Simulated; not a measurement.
**Optical spectrum of AlAs, level by level**

Aim: to see which settings the spectrum of AlAs depends on, and what each costs.

Main program and level: unnamed code; DFT, PBE, plane-wave PAW, default files, scalar-relativistic, independent-particle optical response without local fields.

Report form: the programs' logs are mostly left out.

### Step 1. Starting point

Symmetry: F-43m, No. 216, cubic system. Conventional cell: a = 5.661 Å, b = 5.661 Å, c = 5.661 Å, α = 90.00°, β = 90.00°, γ = 90.00°. As has 4 Al at 2.45 Å nearest. Nearest to Al lie 4 As at 2.45 Å. Farther neighbours are not listed.

### Step 2. Spectrum

The spectrum is a sum over vertical transitions between filled and empty bands at the fixed density, so many empty bands are needed.

File input.yaml:

```yaml
crystal:
  lattice:
    - [0.0, 2.8304, 2.8304]
    - [2.8304, 0.0, 2.8304]
    - [2.8304, 2.8304, 0.0]
  atoms:
    - { symbol: As, position: [0.75, 0.75, 0.75] }
    - { symbol: Al, position: [0.0, 0.0, 0.0] }
kpoints:
  mp_grid: { grid: [7, 7, 7] }
scf:
  occupations: { method: fixed }
hamiltonian:
  xc: pbe
  pseudopotentials: { kind: paw }
output:
  optics:
    e_range: [0, 22]
    de: 0.05
    sigma: 0.2
    nscf_kmesh: { grid: [12, 12, 12] }
    bands: { spectra_wanted_up_to: 22 }
```

Started as:

```
$ dft run input.yaml --threads 4 --pin off --max-ram 8192MiB --backend cpu --events-out ev --progress --plain --runs-dir out
```

The job ended after 6 s (4 threads of Intel Xeon Platinum 8375C at 2.90GHz (Ice Lake), shared host; peak memory 0.67 GiB; 22 s of CPU time).

Numbers from this step:

* electronic dielectric constant ε∞, mean over x, y and z (by symmetry where fewer were run): 9.878
* absorption onset, first axis (α over 10⁴ cm⁻¹, or the direct gap if that lies higher): 2.124 eV
* main peak of Im epsilon, first axis: 4.237 eV
* centre of weight of the strongest loss peak in the window: 16.23 eV
* photocurrent from vertical transitions in a film 500 nm thick on a perfect mirror (two passes), AM1.5G, no front reflection, all carriers collected: 11.80 mA/cm²
* least direct gap on the mesh: 2.054 eV
* bands summed: 35
* spectra valid up to: 32.19 eV
* program's estimate of the k-sum error in Im epsilon: 0.06 %
* electrons in the f-sum: 8.673

The Im ε, any direction has structure finer than the step of the table below, so its rows give means over 1 eV, whole bins alone (the curve runs from 0 to 22 eV). Peaks (eV: height): 4.2: 36.3.

The Im ε, any direction by photon energy; means over each step:

photon energy (eV), Im ε, any direction and a bar:
```
        1        0.0 
        2        0.3 
        3        6.4 ########
        4       23.7 ##############################
        5       14.6 ##################
        6        8.6 ###########
        7        4.4 ######
        8        2.8 ####
        9        1.7 ##
       10        1.1 #
       11        0.7 #
       12        0.4 #
       13        0.3 
       14        0.3 
       15        0.3 
       16        0.2 
       17        0.2 
       18        0.2 
       19        0.1 
       20        0.1 
       21        0.1
```

### Step 3. Sum at the mesh points, 11×11×11

How good is the plain sum over mesh points?

input.yaml: that of step 2 with these lines changed.

```diff
@@ -20,3 +20,4 @@
     sigma: 0.2
-    nscf_kmesh: { grid: [12, 12, 12] }
+    nscf_kmesh: { grid: [11, 11, 11] }
+    kdotp_interpolation: "off"
     bands: { spectra_wanted_up_to: 22 }
```

It took 2.7 s on 4 threads; peak memory 0.45 GiB; 8.7 s of CPU time.

Read-outs, printed or worked out from the files:

* electronic dielectric constant ε∞, mean over x, y and z (by symmetry where fewer were run): 9.959
* centre of weight of the strongest loss peak in the window: 16.24 eV
* spectra valid up to: 32.78 eV
* electrons in the f-sum: 8.674

The sum runs over mesh points 0.17 Å⁻¹ apart with no interpolation, so peaks are partly noise of the mesh and static values carry its error.

The runs together. Table of Im ε by photon energy; read off at these points:

| photon energy (eV) | base run | sum at the mesh points, 11×11×11 |
| --- | --- | --- |
| 1.50 | 0 | 3.7e-4 |
| 2.00 | 0.139 | 0.730 |
| 2.50 | 0.977 | 0.709 |
| 3.00 | 6.52 | 8.57 |
| 3.50 | 11.2 | 12.0 |
| 4.00 | 25.5 | 25.5 |
| 4.20 | 35.9 | 34.7 |
| 4.25 | 36.3 | 34.6 |
| 4.50 | 23.8 | 19.4 |
| 5.00 | 12.6 | 18.3 |
| 5.50 | 13.5 | 14.3 |
| 6.00 | 7.87 | 6.10 |
| 6.50 | 5.76 | 5.29 |
| 7.00 | 4.30 | 5.42 |
| 7.50 | 3.29 | 3.38 |
| 8.00 | 2.83 | 2.51 |
| 8.50 | 2.10 | 1.92 |
| 9.00 | 1.77 | 2.07 |
| 9.50 | 1.41 | 1.14 |
| 10.00 | 1.13 | 1.44 |
| 10.50 | 0.854 | 0.744 |
| 11.00 | 0.630 | 0.879 |
| 11.50 | 0.545 | 0.387 |
| 12.00 | 0.439 | 0.514 |
| 12.50 | 0.381 | 0.303 |
| 13.00 | 0.328 | 0.317 |
| 13.50 | 0.322 | 0.290 |
| 14.00 | 0.304 | 0.392 |
| 14.50 | 0.287 | 0.317 |
| 15.00 | 0.306 | 0.275 |
| 15.50 | 0.259 | 0.222 |
| 16.00 | 0.205 | 0.216 |
| 16.50 | 0.181 | 0.202 |
| 17.00 | 0.165 | 0.174 |
| 17.50 | 0.163 | 0.196 |
| 18.00 | 0.194 | 0.151 |
| 18.50 | 0.150 | 0.153 |
| 19.00 | 0.121 | 0.130 |
| 19.50 | 0.110 | 0.118 |
| 20.00 | 0.106 | 0.105 |
| 20.50 | 0.0996 | 0.101 |
| 21.00 | 0.0899 | 0.0744 |
| 21.50 | 0.0816 | 0.0949 |
| 22.00 | 0.0728 | 0.0777 |

ε∞ goes from 9.88 to 9.96, the least direct gap stays at 2.05 eV and the centre of weight of the strongest loss peak stays at 16.2 eV, in 44 % of the base run's time.

### Step 4. Norm-conserving files

Norm-conserving potentials need a higher cutoff and treat the core region otherwise than PAW, so they check the potentials.

This step: DFT, PBE, plane waves, norm-conserving files, scalar-relativistic, independent-particle optical response without local fields.

input.yaml, the sections that differ from step 3:

```yaml
hamiltonian:
  xc: pbe
  pseudopotentials: { kind: nc }
output:
  optics:
    e_range: [0, 22]
    de: 0.05
    sigma: 0.2
    nscf_kmesh: { grid: [12, 12, 12] }
    bands: { spectra_wanted_up_to: 22 }
# crystal, kpoints, scf: as in step 3
```

It took 15 s on 4 threads; peak memory 0.93 GiB; 58 s of CPU time.

Read-outs, printed or worked out from the files:

| Quantity | Value |
| --- | --- |
| electronic dielectric constant ε∞, mean over x, y and z (by symmetry where fewer were run) | 9.858 |
| absorption onset, first axis (α over 10⁴ cm⁻¹, or the direct gap if that lies higher) | 2.114 eV |
| main peak of Im epsilon, first axis | 4.236 eV |
| centre of weight of the strongest loss peak in the window | 15.98 eV |
| photocurrent from vertical transitions in a film 500 nm thick on a perfect mirror (two passes), AM1.5G, no front reflection, all carriers collected | 11.99 mA/cm² |
| least direct gap on the mesh | 2.044 eV |
| spectra valid up to | 32.14 eV |
| program's estimate of the k-sum error in Im epsilon | 0.07 % |
| electrons in the f-sum | 9.464 |

The runs together. The Im ε by photon energy; read off at these points:

| photon energy (eV) | base run | norm-conserving files |
| --- | --- | --- |
| 1.50 | 0 | 0 |
| 2.00 | 0.139 | 0.152 |
| 2.50 | 0.977 | 0.992 |
| 3.00 | 6.52 | 6.69 |
| 3.50 | 11.2 | 11.2 |
| 4.00 | 25.5 | 25.4 |
| 4.25 | 36.3 | 36.1 |
| 4.50 | 23.8 | 23.6 |
| 5.00 | 12.6 | 12.5 |
| 5.50 | 13.5 | 13.4 |
| 6.00 | 7.87 | 7.79 |
| 6.50 | 5.76 | 5.70 |
| 7.00 | 4.30 | 4.26 |
| 7.50 | 3.29 | 3.24 |
| 8.00 | 2.83 | 2.80 |
| 8.50 | 2.10 | 2.07 |
| 9.00 | 1.77 | 1.74 |
| 9.50 | 1.41 | 1.40 |
| 10.00 | 1.13 | 1.11 |
| 10.50 | 0.854 | 0.838 |
| 11.00 | 0.630 | 0.617 |
| 11.50 | 0.545 | 0.532 |
| 12.00 | 0.439 | 0.429 |
| 12.50 | 0.381 | 0.372 |
| 13.00 | 0.328 | 0.322 |
| 13.50 | 0.322 | 0.317 |
| 14.00 | 0.304 | 0.297 |
| 14.50 | 0.287 | 0.279 |
| 15.00 | 0.306 | 0.296 |
| 15.50 | 0.259 | 0.251 |
| 16.00 | 0.205 | 0.199 |
| 16.50 | 0.181 | 0.175 |
| 17.00 | 0.165 | 0.159 |
| 17.50 | 0.163 | 0.152 |
| 18.00 | 0.194 | 0.180 |
| 18.50 | 0.150 | 0.14 |
| 19.00 | 0.121 | 0.113 |
| 19.50 | 0.110 | 0.101 |
| 20.00 | 0.106 | 0.0962 |
| 20.50 | 0.0996 | 0.0897 |
| 21.00 | 0.0899 | 0.0819 |
| 21.50 | 0.0816 | 0.0737 |
| 22.00 | 0.0728 | 0.0652 |

ε∞ goes from 9.88 to 9.86, the least direct gap goes from 2.05 to 2.04 eV, the onset goes from 2.12 to 2.11 eV and the main peak stays at 4.24 eV, at 2.5 times the base run's time.

### Step 5. Cost and result

Times are for 4 threads of Intel Xeon Platinum 8375C at 2.90GHz (Ice Lake), shared host. The series side by side:

| no. | run | electronic dielectric constant ε∞, mean over x, y and z (by symmetry where fewer were run) | centre of weight of the strongest loss peak in the window (eV) | least direct gap on the mesh (eV) | time | memory (GiB) |
| --- | --- | --- | --- | --- | --- | --- |
| 1 | spectrum | 9.878 | 16.23 | 2.054 | 6 s | 0.67 |
| 2 | sum at the mesh points, 11×11×11 (k not converged) | 9.959 | 16.24 | 2.054 | 2.7 s | 0.45 |
| 3 | norm-conserving files | 9.858 | 15.98 | 2.044 | 15 s | 0.93 |

### Step 6. Summary of results

```yaml
electronic_dielectric_constant_eps_infinity_mean_over_x_y_and_z_by_symmetry_where_fewer_were_run_independent_particles: 9.88
absorption_onset_first_axis_alpha_over_1e4_cm_minus1_or_the_direct_gap_if_that_lies_higher: 2.12 eV
main_peak_of_im_epsilon_first_axis: 4.24 eV
centre_of_weight_of_the_strongest_loss_peak_in_the_window_first_axis: 16.2 eV
photocurrent_from_vertical_transitions_in_a_film_500_nm_thick_on_a_perfect_mirror_two_passes_am1p5g_no_front_reflection_all_carriers_collected: 11.8 mA/cm²
```

ε∞ changes by under 1 % in “sum at the mesh points, 11×11×11” and “norm-conserving files”. The absorption coefficient passes 10⁴ cm⁻¹ at 2.12 eV, inside the visible range. Excitons and phonon-assisted transitions are missing, and so are local fields; PBE gaps are as a rule too small, which pulls the onset down and ε∞ up. In the base run ε includes the program's bounded estimate of what the bands above those summed add.

[Logs are printed without paths, hosts, clocks, repeated set-up lines and the standing remarks that a program may print on its own settings, such as how far it seeks lower states.]

[Hosts, paths, dates, database ids (printed as entryN), source tags and the programs' standing remarks are cut or masked in the printed files.]
